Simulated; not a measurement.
# HgTe (Coloradoite, F-43m): phonons up a ladder of methods

Which level is worth its cost for the vibrations of HgTe (Coloradoite, F-43m)?

Program: an electronic-structure code. Level of theory: DFT PBEsol, scalar-relativistic, plane waves, PAW; PAW set soft_1, in the first sound run; inputs show where later runs differ. Results are calculated unless marked as measured.

The database entry behind the starting cell differs from later determinations by our own check (about 0.5 % short), so it need not match the best structure at ambient conditions.

## 1. Set-up

It takes space group F-43m (No. 216, cubic). Conventional cell: a = 6.429 Å, b = 6.429 Å, c = 6.429 Å, α = 90.00°, β = 90.00°, γ = 90.00°. Nearest to Hg lie 4 Te at 2.78 Å. Te has 4 Hg at 2.78 Å nearest. Farther neighbours and most contacts between anions are not listed.

## 2. Bringing the structure to rest

The cell and atoms are relaxed, since residual forces and stress would shift the frequencies.

input.yaml reads:

```yaml
crystal:
  lattice:
    - [0.0, 3.2145, 3.2145]
    - [3.2145, 0.0, 3.2145]
    - [3.2145, 3.2145, 0.0]
  atoms:
    - { symbol: Hg, position: [0.0, 0.0, 0.0] }
    - { symbol: Te, position: [0.25, 0.25, 0.25] }
kpoints:
  mp_grid: { grid: [12, 12, 12] }
hamiltonian:
  xc: pbesol
  pseudopotentials: { kind: paw, paw: { folder: soft_1 }, xc_functional: pbe }
scf:
  occupations: { method: gaussian, width: 0.1 }
output:
  forces: true
  stress: true
  eigenvalues: true
  write_density: true
  write_potential: true
  elf: true
  volumetric_format: npy
relax:
  adjacent_minimum: "off"
  f_tol: 0.005
  max_steps: 80
  cell: { stress_tol: 0.05 }
```

Run with:

```sh
$ dft run input.yaml --threads 4 --pin off --max-ram 16384MiB --backend cpu --events-out ev --progress --plain --runs-dir out
```

Numbers of over 12 decimals in the logs are rounded to 6 here.

The log of the run:

```text
Engine: dft, aarch64-unknown-linux-gnu
Pseudopotentials: kind: paw
Pseudopotential: Hg, paw, valence charge 20, recommended cutoff 420 eV (normal), soft_1/Hg.paw
Pseudopotential: Te, paw, valence charge 16, recommended cutoff 420 eV (normal), soft_1/Te.paw
Functional definition: PBEsol
  exchange = pbesol_x
  correlation = pbesol_c
Crystal: 2 atoms, lattice volume = 66.431 Å³
Basis set: ecut = 420 eV, 1291 PW (Γ), exchange–correlation on 64×64×64 points (8 copies of the dense FFT grid, shifted against one another)
Bands: 22, of which v1, the nominal top of the filled ones, is band 18 counted from 1 (17 counted from 0)
Symmetry: 24 space group operations
Space group: F-43m (ITA 216), of the structure as read, at distance tolerance 4.1e-5 Å
k-points: 72 of 1728 (time reversal used)
Non-local potential: Hg, projectors of the file, l = 0: 3, l = 1: 2, l = 2: 2, l = 3: 1
Non-local potential: Te, projectors of the file, l = 0: 2, l = 1: 2, l = 2: 2, l = 3: 1
PAW form: soft (Blöchl's): semilocal exchange-correlation on the pseudo side does not see the compensation charge
PAW frozen core: Hg, regenerated for the run's functional, and the local potential with it (the file was generated under x = pbe(κ = 0.804, μ = 0.219515), c = pbe(β = 0.066725))
PAW frozen core: Te, regenerated for the run's functional, and the local potential with it (the file was generated under x = pbe(κ = 0.804, μ = 0.219515), c = pbe(β = 0.066725))
PAW one-centre angular grid: Hg, 590 points (default); XC on 64 Gauss nodes
PAW one-centre angular grid: Te, 590 points (default); XC on 64 Gauss nodes
Initial density: superposition of atomic densities (chi_scale 0.1, normalization cell, long waves kept (reshape's long-wave potential 0.00 eV rms))
Initial wavefunctions: pseudopotential atomic-orbital guess
Functional: x = pbesol(κ = 0.804, μ = 0.123457), c = pbesol(β = 0.046)
SCF iter   1: F=—  HF=-20571.967601 eV  |F-HF|=—  |Δ(HF+E_count)|=         —  Δρ=2.19e-2  dr2=4.30e-1  ethr=3.10e-3  ⟨swp⟩=6.8  Hψ=7875  notcnv=0
preconditioner: auto → none  [insulator: Δε(μ)=0.454 eV  Ē_g=10.296 eV  σ=0.100 eV  W_gap=0.80  n_scr=14 (ndim 8)  ℏωp=19.3 eV  f_vac=0.165  D(μ)=0.03/eV (n_scr^D=0)  ε∞_Penn≈4.5]
SCF iter   2: F=—  HF=-20571.865747 eV  |F-HF|=—  |Δ(HF+E_count)|=   1.02e-1  Δρ=1.05e-2  dr2=5.23e-2  ethr=1.19e-3  ⟨swp⟩=3.0  Hψ=3301  notcnv=0
SCF iter   3: F=—  HF=-20571.849902 eV  |F-HF|=—  |Δ(HF+E_count)|=   1.58e-2  Δρ=4.47e-3  dr2=9.74e-3  ethr=1.45e-4  ⟨swp⟩=2.0  Hψ=3026  notcnv=0
SCF iter   4: F=—  HF=-20571.848980 eV  |F-HF|=—  |Δ(HF+E_count)|=   9.21e-4  Δρ=1.88e-3  dr2=1.87e-3  ethr=2.71e-5  ⟨swp⟩=1.0  Hψ=1592  notcnv=0
SCF iter   5: F=—  HF=-20571.848726 eV  |F-HF|=—  |Δ(HF+E_count)|=   2.54e-4  Δρ=3.84e-4  dr2=6.25e-5  ethr=5.20e-6  ⟨swp⟩=2.7  Hψ=2236  notcnv=0
SCF iter   6: F=—  HF=-20571.848723 eV  |F-HF|=—  |Δ(HF+E_count)|=   3.05e-6  Δρ=9.29e-5  dr2=5.95e-6  ethr=1.74e-7  ⟨swp⟩=2.2  Hψ=1915  notcnv=0
SCF iter   7: F=-20571.848721 eV  HF=-20571.848722 eV  |F-HF|=3.24e-8  |Δ(HF+E_count)|=   1.88e-6  Δρ=8.32e-6  dr2=6.97e-8  ethr=2.78e-10  ⟨swp⟩=9.6  Hψ=12826  notcnv=0
SCF 1 converged in 7 iterations: F = -20571.848721 eV  dr2 = 6.97e-8
  greatest PAW one-centre occupation: 1.000 electrons in one spin orbital (limit 2), on the Hg atom at site 0 (counted from 0), in its partial waves of l = 0
relax step   1: F+E_penalty+E_count = -20571.84872150 eV  Δ(F+E_penalty+E_count) = +0.000e0 eV  max|allowed force component| = 1.665e-16 eV/Å  Δτ_max = 0.0000 Å  P = +1.731 GPa  Ω = 66.431 Å³  (7 SCF iters, dr2 threshold 1.00e-7 eV, accepted)
Crystal: 2 atoms, lattice volume = 70.564 Å³
Basis set: ecut = 420 eV, 1411 PW (Γ), exchange–correlation on 64×64×64 points (8 copies of the dense FFT grid, shifted against one another)
Initial density: handed on by an earlier stage of this run
Initial wavefunctions: those handed on with the density
iter 1 solved again at ethr=1.10e-5 eV; its pass at ethr=3.10e-3 eV (dr2=3.96e-3 eV) is discarded
SCF iter   1: F=—  HF=-20571.857518 eV  |F-HF|=—  |Δ(HF+E_count)|=         —  Δρ=2.06e-3  dr2=4.22e-3  ethr=1.10e-5  ⟨swp⟩=2.0  Hψ=10063  notcnv=0
preconditioner: auto → none  [insulator: Δε(μ)=0.363 eV  Ē_g=10.372 eV  σ=0.100 eV  W_gap=0.83  n_scr=14 (ndim 8)  ℏωp=18.8 eV  f_vac=0.188  D(μ)=0.03/eV (n_scr^D=0)  ε∞_Penn≈4.3]
SCF iter   2: F=—  HF=-20571.856596 eV  |F-HF|=—  |Δ(HF+E_count)|=   9.22e-4  Δρ=9.35e-4  dr2=6.52e-4  ethr=1.10e-5  ⟨swp⟩=2.0  Hψ=2177  notcnv=0
SCF iter   3: F=—  HF=-20571.856416 eV  |F-HF|=—  |Δ(HF+E_count)|=   1.80e-4  Δρ=3.56e-4  dr2=5.40e-5  ethr=1.81e-6  ⟨swp⟩=2.0  Hψ=2161  notcnv=0
SCF iter   4: F=—  HF=-20571.856437 eV  |F-HF|=—  |Δ(HF+E_count)|=   2.11e-5  Δρ=4.00e-5  dr2=7.31e-7  ethr=1.50e-7  ⟨swp⟩=2.0  Hψ=2201  notcnv=0
SCF iter   5: F=-20571.856438 eV  HF=-20571.856438 eV  |F-HF|=1.16e-7  |Δ(HF+E_count)|=   7.20e-7  Δρ=1.14e-5  dr2=1.29e-7  ethr=5.56e-10  ⟨swp⟩=12.8  Hψ=12592  notcnv=0
SCF 2 converged in 5 iterations: F = -20571.856438 eV  dr2 = 1.29e-7
relax step   2: F+E_penalty+E_count = -20571.85643777 eV  Δ(F+E_penalty+E_count) = -7.716e-3 eV  max|allowed force component| = 5.826e-17 eV/Å  Δτ_max = 0.0000 Å  P = -0.907 GPa  Ω = 70.564 Å³  energy of the carried Pulay correction = -8.083e-4 eV  (5 SCF iters, dr2 threshold 2.00e-7 eV, accepted)
Crystal: 2 atoms, lattice volume = 69.087 Å³
Basis set: ecut = 420 eV, 1363 PW (Γ), exchange–correlation on 64×64×64 points (8 copies of the dense FFT grid, shifted against one another)
iter 1 solved again at ethr=1.66e-6 eV; its pass at ethr=3.10e-3 eV (dr2=5.96e-4 eV) is discarded
SCF iter   1: F=—  HF=-20571.861446 eV  |F-HF|=—  |Δ(HF+E_count)|=         —  Δρ=6.91e-4  dr2=4.60e-4  ethr=1.66e-6  ⟨swp⟩=2.8  Hψ=9912  notcnv=0
preconditioner: auto → none  [insulator: Δε(μ)=0.387 eV  Ē_g=10.422 eV  σ=0.100 eV  W_gap=0.82  n_scr=14 (ndim 8)  ℏωp=19.0 eV  f_vac=0.183  D(μ)=0.03/eV (n_scr^D=0)  ε∞_Penn≈4.3]
SCF iter   2: F=—  HF=-20571.861344 eV  |F-HF|=—  |Δ(HF+E_count)|=   1.02e-4  Δρ=3.08e-4  dr2=6.81e-5  ethr=1.28e-6  ⟨swp⟩=2.0  Hψ=2174  notcnv=0
SCF iter   3: F=—  HF=-20571.861324 eV  |F-HF|=—  |Δ(HF+E_count)|=   1.98e-5  Δρ=1.19e-4  dr2=5.85e-6  ethr=1.89e-7  ⟨swp⟩=2.0  Hψ=2179  notcnv=0
SCF iter   4: F=-20571.861326 eV  HF=-20571.861326 eV  |F-HF|=4.26e-8  |Δ(HF+E_count)|=   1.79e-6  Δρ=1.47e-5  dr2=9.72e-8  ethr=5.56e-10  ⟨swp⟩=10.0  Hψ=12543  notcnv=0
SCF 3 converged in 4 iterations: F = -20571.861326 eV  dr2 = 9.72e-8
relax step   3: F+E_penalty+E_count = -20571.86132599 eV  Δ(F+E_penalty+E_count) = -4.888e-3 eV  max|allowed force component| = 7.286e-17 eV/Å  Δτ_max = 0.0000 Å  P = -0.074 GPa  Ω = 69.087 Å³  energy of the carried Pulay correction = -5.287e-4 eV  (4 SCF iters, dr2 threshold 2.00e-7 eV, accepted)
[...]
relax step   4: F+E_penalty+E_count = -20571.86137960 eV  Δ(F+E_penalty+E_count) = -5.361e-5 eV  max|allowed force component| = 4.395e-17 eV/Å  Δτ_max = 0.0000 Å  P = +0.004 GPa  Ω = 68.958 Å³  energy of the carried Pulay correction = -5.037e-4 eV  (4 SCF iters, dr2 threshold 1.38e-8 eV, accepted)
Initial wavefunctions: pseudopotential atomic-orbital guess (no wavefunctions were taken with the density)
iter 1 solved again at ethr=2.83e-7 eV; its pass at ethr=3.10e-3 eV (dr2=1.02e-4 eV) is discarded
SCF iter   1: F=—  HF=-20571.861154 eV  |F-HF|=—  |Δ(HF+E_count)|=         —  Δρ=2.41e-4  dr2=1.32e-6  ethr=2.83e-7  ⟨swp⟩=3.8  Hψ=12157  notcnv=0
preconditioner: auto → none  [insulator: Δε(μ)=0.388 eV  Ē_g=10.443 eV  σ=0.100 eV  W_gap=0.82  n_scr=14 (ndim 8)  ℏωp=19.0 eV  f_vac=0.183  D(μ)=0.03/eV (n_scr^D=0)  ε∞_Penn≈4.3]
SCF iter   2: F=—  HF=-20571.861693 eV  |F-HF|=—  |Δ(HF+E_count)|=   5.39e-4  Δρ=1.20e-4  dr2=2.92e-7  ethr=3.67e-9  ⟨swp⟩=2.0  Hψ=2234  notcnv=0
SCF iter   3: F=—  HF=-20571.861859 eV  |F-HF|=—  |Δ(HF+E_count)|=   1.66e-4  Δρ=2.16e-5  dr2=6.13e-8  ethr=8.10e-10  ⟨swp⟩=2.1  Hψ=2408  notcnv=0
SCF iter   4: F=—  HF=-20571.861864 eV  |F-HF|=—  |Δ(HF+E_count)|=   4.58e-6  Δρ=6.28e-6  dr2=5.12e-9  ethr=1.70e-10  ⟨swp⟩=2.4  Hψ=2596  notcnv=0
SCF iter   5: F=—  HF=-20571.861864 eV  |F-HF|=—  |Δ(HF+E_count)|=   3.63e-7  Δρ=1.52e-6  dr2=3.10e-10  ethr=1.42e-11  ⟨swp⟩=2.0  Hψ=2290  notcnv=0
SCF iter   6: F=-20571.861864 eV  HF=-20571.861864 eV  |F-HF|=3.93e-10  |Δ(HF+E_count)|=   2.45e-8  Δρ=2.34e-7  dr2=1.88e-11  ethr=1.00e-12  ⟨swp⟩=6.0  Hψ=9014  notcnv=0
SCF 5 converged in 6 iterations: F = -20571.861864 eV  dr2 = 1.88e-11
relax step   5: F+E_penalty+E_count = -20571.86186420 eV  Δ(F+E_penalty+E_count) = -4.846e-4 eV  max|allowed force component| = 7.633e-17 eV/Å  Δτ_max = 0.0000 Å  P = +0.000 GPa  Ω = 68.958 Å³  stress off target by 2.15e-4 GPa  SCF on the basis re-selected at this cell (its energy is not comparable with the rows above)  (6 SCF iters)
basis re-selected at this cell: Δ(F+E_penalty+E_count) = -4.846e-4 eV, ΔP = -0.003 GPa vs the last step (what re-selecting the basis moved, of the pressure what is left beyond the Pulay correction that the steps carried, after the strain that the cell walked since its last selection, with what the two solves' SCF thresholds leave and, on support functions, any second-order correction that the steps lacked; it is no m [...]
SCF converged after 6 iterations
Free energy (F): -20571.861864 eV
Harris-Foulkes:  -20571.861864 eV  (|F-HF|=3.93e-10)
Internal energy: -20571.861708 eV  (E = F + TS)
E sigma→0 (E₀):  -20571.861786 eV
Entropy (-TS):   -0.000156 eV (-0.078 meV/atom)
Fermi energy:    8.303883 eV
--- Per-component energies (eV) ---
  E_band       = -785.842855
  E_kinetic    = 747.311240
  E_local      = -5203.369563  (includes V_loc(G=0)·N_el)
  E_nonlocal   = 154.635955
  E_hartree    = 2359.764370
  E_xc         = -329.819417
  E_vxc        = -350.115850  (∫ρ·V_xc dr)
  E_paw        = -14406.794105  (= ΣΔE_a)
  E_vpaw       = -853.834064  (= ΣTr[D̂ρ^β])
  E_aug_tail   = 0.000495  (compensation charges beyond the density's cutoff)
  E_ewald      = -3894.294202
  E_core_change = 0.703521  (= ΣΔE_core)
  E_smearing   = -0.000156  (= −TS)
  E_closure    = -0.000000  (closes the sum)
  Σ components = -20571.861864   (vs F -20571.861864, Δ=0.00e0)
--- Forces (eV/Å), atoms counted from 1 ---
  atom   1  Hg     0.00000000    -0.00000000    -0.00000000
  atom   2  Te    -0.00000000     0.00000000     0.00000000
  max |Σ_I F_I| component: 5.09e-17 eV/Å
--- Stress (GPa, compression-positive) ---
        0.000215      -0.000000      -0.000000
        0.000000       0.000215       0.000000
        0.000000       0.000000       0.000215
  P = ⅓ Tr σ = 0.0002 GPa (0.002 kbar)
--- Band table (eV; the first three rows and the last of 72) ---
  k-point 0: bands = [... 14 lower, 1.5342, 7.3836, 8.2398, 8.2398, 8.2398, 12.4786, 12.4786, 12.4786]
  k-point 1: bands = [... 14 lower, 1.5331, 6.8067, 8.1609, 8.1609, 8.6274, 12.3643, 12.5863, 12.5863]
  k-point 2: bands = [... 14 lower, 1.5315, 5.8662, 7.9611, 7.9611, 8.9765, 12.4614, 12.8434, 12.8434]
  k-point 71: bands = [... 14 lower, 2.1156, 2.8131, 5.6583, 5.7579, 11.2826, 12.8046, 13.4497, 14.3511]
--- Relaxed structure (4 steps of the walk, 4 accepted, 1 SCFs on fresh bases) ---
  F+E_penalty+E_count = -20571.86186420 eV   max|allowed force component| = 7.633e-17 eV/Å   (the final SCF, on the basis selected at the relaxed cell)
  cell:  # Å, volume = 68.9578 Å³
    - [0, 3.254751, 3.254751]
    - [3.254751, 0, 3.254751]
    - [3.254751, 3.254751, 0]
  atoms:
    - { symbol: Hg, position: [0, 0, 0] }
    - { symbol: Te, position: [0.25, 0.25, 0.25] }
```

It took 16 s on 4 threads of Arm Neoverse V1, shared host; peak memory 0.47 GiB.

Step by step:

| step | energy less that of the first step (eV) | largest force component (eV/Å) | pressure (GPa) | volume (Å³) |
| --- | --- | --- | --- | --- |
| 1 | 0.0000 | 0.0000 | 1.73 | 66.43 |
| 2 | -0.0077 | 0.0000 | -0.91 | 70.56 |
| 3 | -0.0126 | 0.0000 | -0.07 | 69.09 |
| 4 | -0.0127 | 0.0000 | 0.00 | 68.96 |
| 5* | -0.0131 | 0.0000 | 0.00 | 68.96 |

Relaxation steps marked * repeat the geometry before them on a plane-wave basis chosen anew for their cell, so energy and pressure can jump there.

The run keeps the 24 symmetry operations that it works with, so distortions that break them were not tested.

| conventional cell, symmetrised | before | after | change |
| --- | --- | --- | --- |
| a (Å) | 6.429 | 6.510 | +1.3 % |
| b (Å) | 6.429 | 6.510 | +1.3 % |
| c (Å) | 6.429 | 6.510 | +1.3 % |
| volume (Å³/atom) | 33.22 | 34.48 | +3.8 % |

Final coordinates:

```cif
data_structure
_symmetry_space_group_name_H-M 'P 1'
_symmetry_Int_Tables_number 1
_cell_length_a 4.6029
_cell_length_b 4.6029
_cell_length_c 4.6029
_cell_angle_alpha 60.000
_cell_angle_beta 60.000
_cell_angle_gamma 60.000
_cell_volume 68.96
loop_
_atom_site_label
_atom_site_type_symbol
_atom_site_fract_x
_atom_site_fract_y
_atom_site_fract_z
_atom_site_occupancy
Hg1 Hg 0.00000 0.00000 0.00000 1
Te2 Te 0.25000 0.25000 0.25000 1
```

Numbers from this step:

| Item | Value |
| --- | --- |
| pressure | 2.15e-4 GPa |
| volume per atom | 34.48 Å³ |
| gap on the k-mesh | 0 eV |

Electrostatic potential energy in the ac plane of a cell with a along [110], b along [-110] and c along [001] of the cube at fractional y = 0.000, with atoms of Hg and Te within 0.2 Å of it. With pseudopotentials it is smooth inside the atoms' cores, unlike the true potential.

Ten even steps from '0' (-37 eV) to '9' (13 eV), each cell a mean:
```
00489988986100048998898610
12688656787411268865678741
67885232478766788523247876
99973598258999997359825899
99972799358999997279935899
99984365269999998436526999
99997433589999999743358999
99999877899999999987789999
99999999999999999999999999
99999999999999999999999999
99999999999999999999999999
99999999999999999999999999
99999999999999999999999999
99999999999999999999999999
88999999999988899999999998
35799999998643579999999864
01589999997200158999999720
00379999985100037999998510
```
Columns run along a (9.2 Å; values clipped at the 3rd and 97th percentile), rows up along c (6.5 Å), edges of the conventional cell, whose origin can differ from the input's. Atoms in or near the plane, at fractional coordinates: Hg at (0.50, 0.00), Hg at (0.00, 0.00), Te at (0.75, 0.75), Te at (0.25, 0.75).

Valence density in the ac plane of a cell with a along [110], b along [-110] and c along [001] of the cube at fractional y = 0.000, with atoms of Hg and Te within 0.2 Å of it. It is the smooth field of the valence electrons, not physical close to the nuclei.

Values in e/Å³, 10 rows by 16 columns, each cell a mean:
```
 9  2  0  0  0  0  1  7  9  2  0  0  0  0  1  7
 1  0  1  3  4  1  0  1  1  0  1  3  4  1  0  1
 0  0  1  9 12  2  0  0  0  0  1  9 12  2  0  0
 0  0  0  2  2  1  0  0  0  0  0  2  2  1  0  0
 0  0  0  0  0  0  0  0  0  0  0  0  0  0  0  0
 0  0  0  0  0  0  0  0  0  0  0  0  0  0  0  0
 0  0  0  0  0  0  0  0  0  0  0  0  0  0  0  0
 0  0  0  0  0  0  0  0  0  0  0  0  0  0  0  0
 2  0  0  0  0  0  0  1  2  0  0  0  0  0  0  1
11  3  0  0  0  0  1  9 11  3  0  0  0  0  1  9
```
Columns run along a (9.2 Å), rows up along c (6.5 Å), edges of the conventional cell, whose origin can differ from the input's. Atoms in or near the plane, at fractional coordinates: Hg at (0.50, 0.00), Hg at (0.00, 0.00), Te at (0.75, 0.75), Te at (0.25, 0.75).

ELF in the ac plane of a cell with a along [110], b along [-110] and c along [001] of the cube at fractional y = 0.000, with atoms of Hg and Te within 0.2 Å of it. It is the smooth field of the valence electrons, not physical close to the nuclei.

Values, 10 rows by 16 columns, each cell a mean:
```
0.53 0.36 0.38 0.55 0.56 0.45 0.31 0.49 0.53 0.36 0.38 0.55 0.56 0.45 0.31 0.49
0.31 0.33 0.53 0.31 0.26 0.50 0.40 0.30 0.31 0.33 0.53 0.31 0.26 0.50 0.40 0.30
0.17 0.45 0.49 0.12 0.07 0.39 0.54 0.21 0.17 0.45 0.49 0.12 0.07 0.39 0.54 0.21
0.06 0.36 0.56 0.41 0.36 0.53 0.47 0.11 0.06 0.36 0.56 0.41 0.36 0.53 0.47 0.11
0.01 0.11 0.38 0.52 0.54 0.44 0.18 0.03 0.01 0.11 0.38 0.52 0.54 0.44 0.18 0.03
0.01 0.02 0.06 0.12 0.14 0.08 0.02 0.01 0.01 0.02 0.06 0.12 0.14 0.08 0.02 0.01
0.05 0.03 0.01 0.01 0.01 0.01 0.02 0.04 0.05 0.03 0.01 0.01 0.01 0.01 0.02 0.04
0.19 0.15 0.06 0.01 0.01 0.04 0.12 0.18 0.19 0.15 0.06 0.01 0.01 0.04 0.12 0.18
0.38 0.32 0.20 0.05 0.04 0.15 0.30 0.37 0.38 0.32 0.20 0.05 0.04 0.15 0.30 0.37
0.59 0.42 0.26 0.22 0.23 0.23 0.37 0.53 0.59 0.42 0.26 0.22 0.23 0.23 0.37 0.53
```
Columns run along a (9.2 Å), rows up along c (6.5 Å), edges of the conventional cell, whose origin can differ from the input's. Atoms in or near the plane, at fractional coordinates: Hg at (0.50, 0.00), Hg at (0.00, 0.00), Te at (0.75, 0.75), Te at (0.25, 0.75).

In this step the volume went from 33.22 to 34.48 Å³/atom.

## 3. Tight relaxation

Phonons need a cell at rest on their own settings, so the relaxation is repeated with tight tolerances on forces and stress, using the mesh and the filling of the phonon run that follows.

input.yaml, the sections that differ from step 2:

```yaml
crystal:
  lattice:
    - [0.0, 3.2547511903, 3.2547511903]
    - [3.2547511903, 0.0, 3.2547511903]
    - [3.2547511903, 3.2547511903, 0.0]
  atoms:
    - { symbol: Hg, position: [0.0, 0.0, 0.0] }
    - { symbol: Te, position: [0.25, 0.25, 0.25] }
scf:
  occupations: { method: methfessel_paxton, width: 0.2 }
output:
  forces: true
  stress: true
  eigenvalues: true
relax:
  adjacent_minimum: "off"
  f_tol: 0.001
  max_steps: 60
  cell: { stress_tol: 0.01 }
# kpoints, hamiltonian: as in step 2
```

The log of the run:

```text
[...]
Crystal: 2 atoms, lattice volume = 68.958 Å³
Basis set: ecut = 420 eV, 1363 PW (Γ), exchange–correlation on 64×64×64 points (8 copies of the dense FFT grid, shifted against one another)
Bands: 22, of which v1, the nominal top of the filled ones, is band 18 counted from 1 (17 counted from 0)
Symmetry: 24 space group operations
[...]
k-points: 72 of 1728 (time reversal used)
[...]
k-point 71: bands = [... 14 lower, 2.1156, 2.8131, 5.6583, 5.7579, 11.2826, 12.8046, 13.4497, 14.3511]
--- Relaxed structure (1 steps of the walk, 1 accepted, 1 SCFs on fresh bases) ---
[...]
cell:  # Å, volume = 68.9578 Å³
    - [0.0, 3.2547511903, 3.2547511903]
    - [3.2547511903, 0.0, 3.2547511903]
    - [3.2547511903, 3.2547511903, 0.0]
  atoms:
    - { symbol: Hg, position: [0.0, 0.0, 0.0] }
    - { symbol: Te, position: [0.250000, 0.250000, 0.250000] }
[key lines of the parts left out:]
SCF converged after 7 iterations
Free energy (F): -20571.861541 eV
Fermi energy:    8.285799 eV
P = ⅓ Tr σ = -0.0021 GPa (-0.021 kbar)
```

Elapsed: 7.7 s, on 4 threads; peak memory 0.46 GiB; 29 s of CPU time.

Little changed from the start: no atom moved by 0.005 Å and no cell edge by 0.1 %.

Numbers from this step:

- pressure: -0.002118 GPa

The forces vanish by symmetry and the pressure is -0.002 GPa, within the tolerances set. The cell now holds 34.48 Å³/atom.

[end of part 1 of 3]

[Logs are printed without paths, hosts, clocks, repeated set-up lines and the standing remarks that a program may print on its own settings, such as how far it seeks lower states.]

[Hosts, paths, dates, database ids (printed as entryN), source tags and the programs' standing remarks are cut or masked in the printed files.]
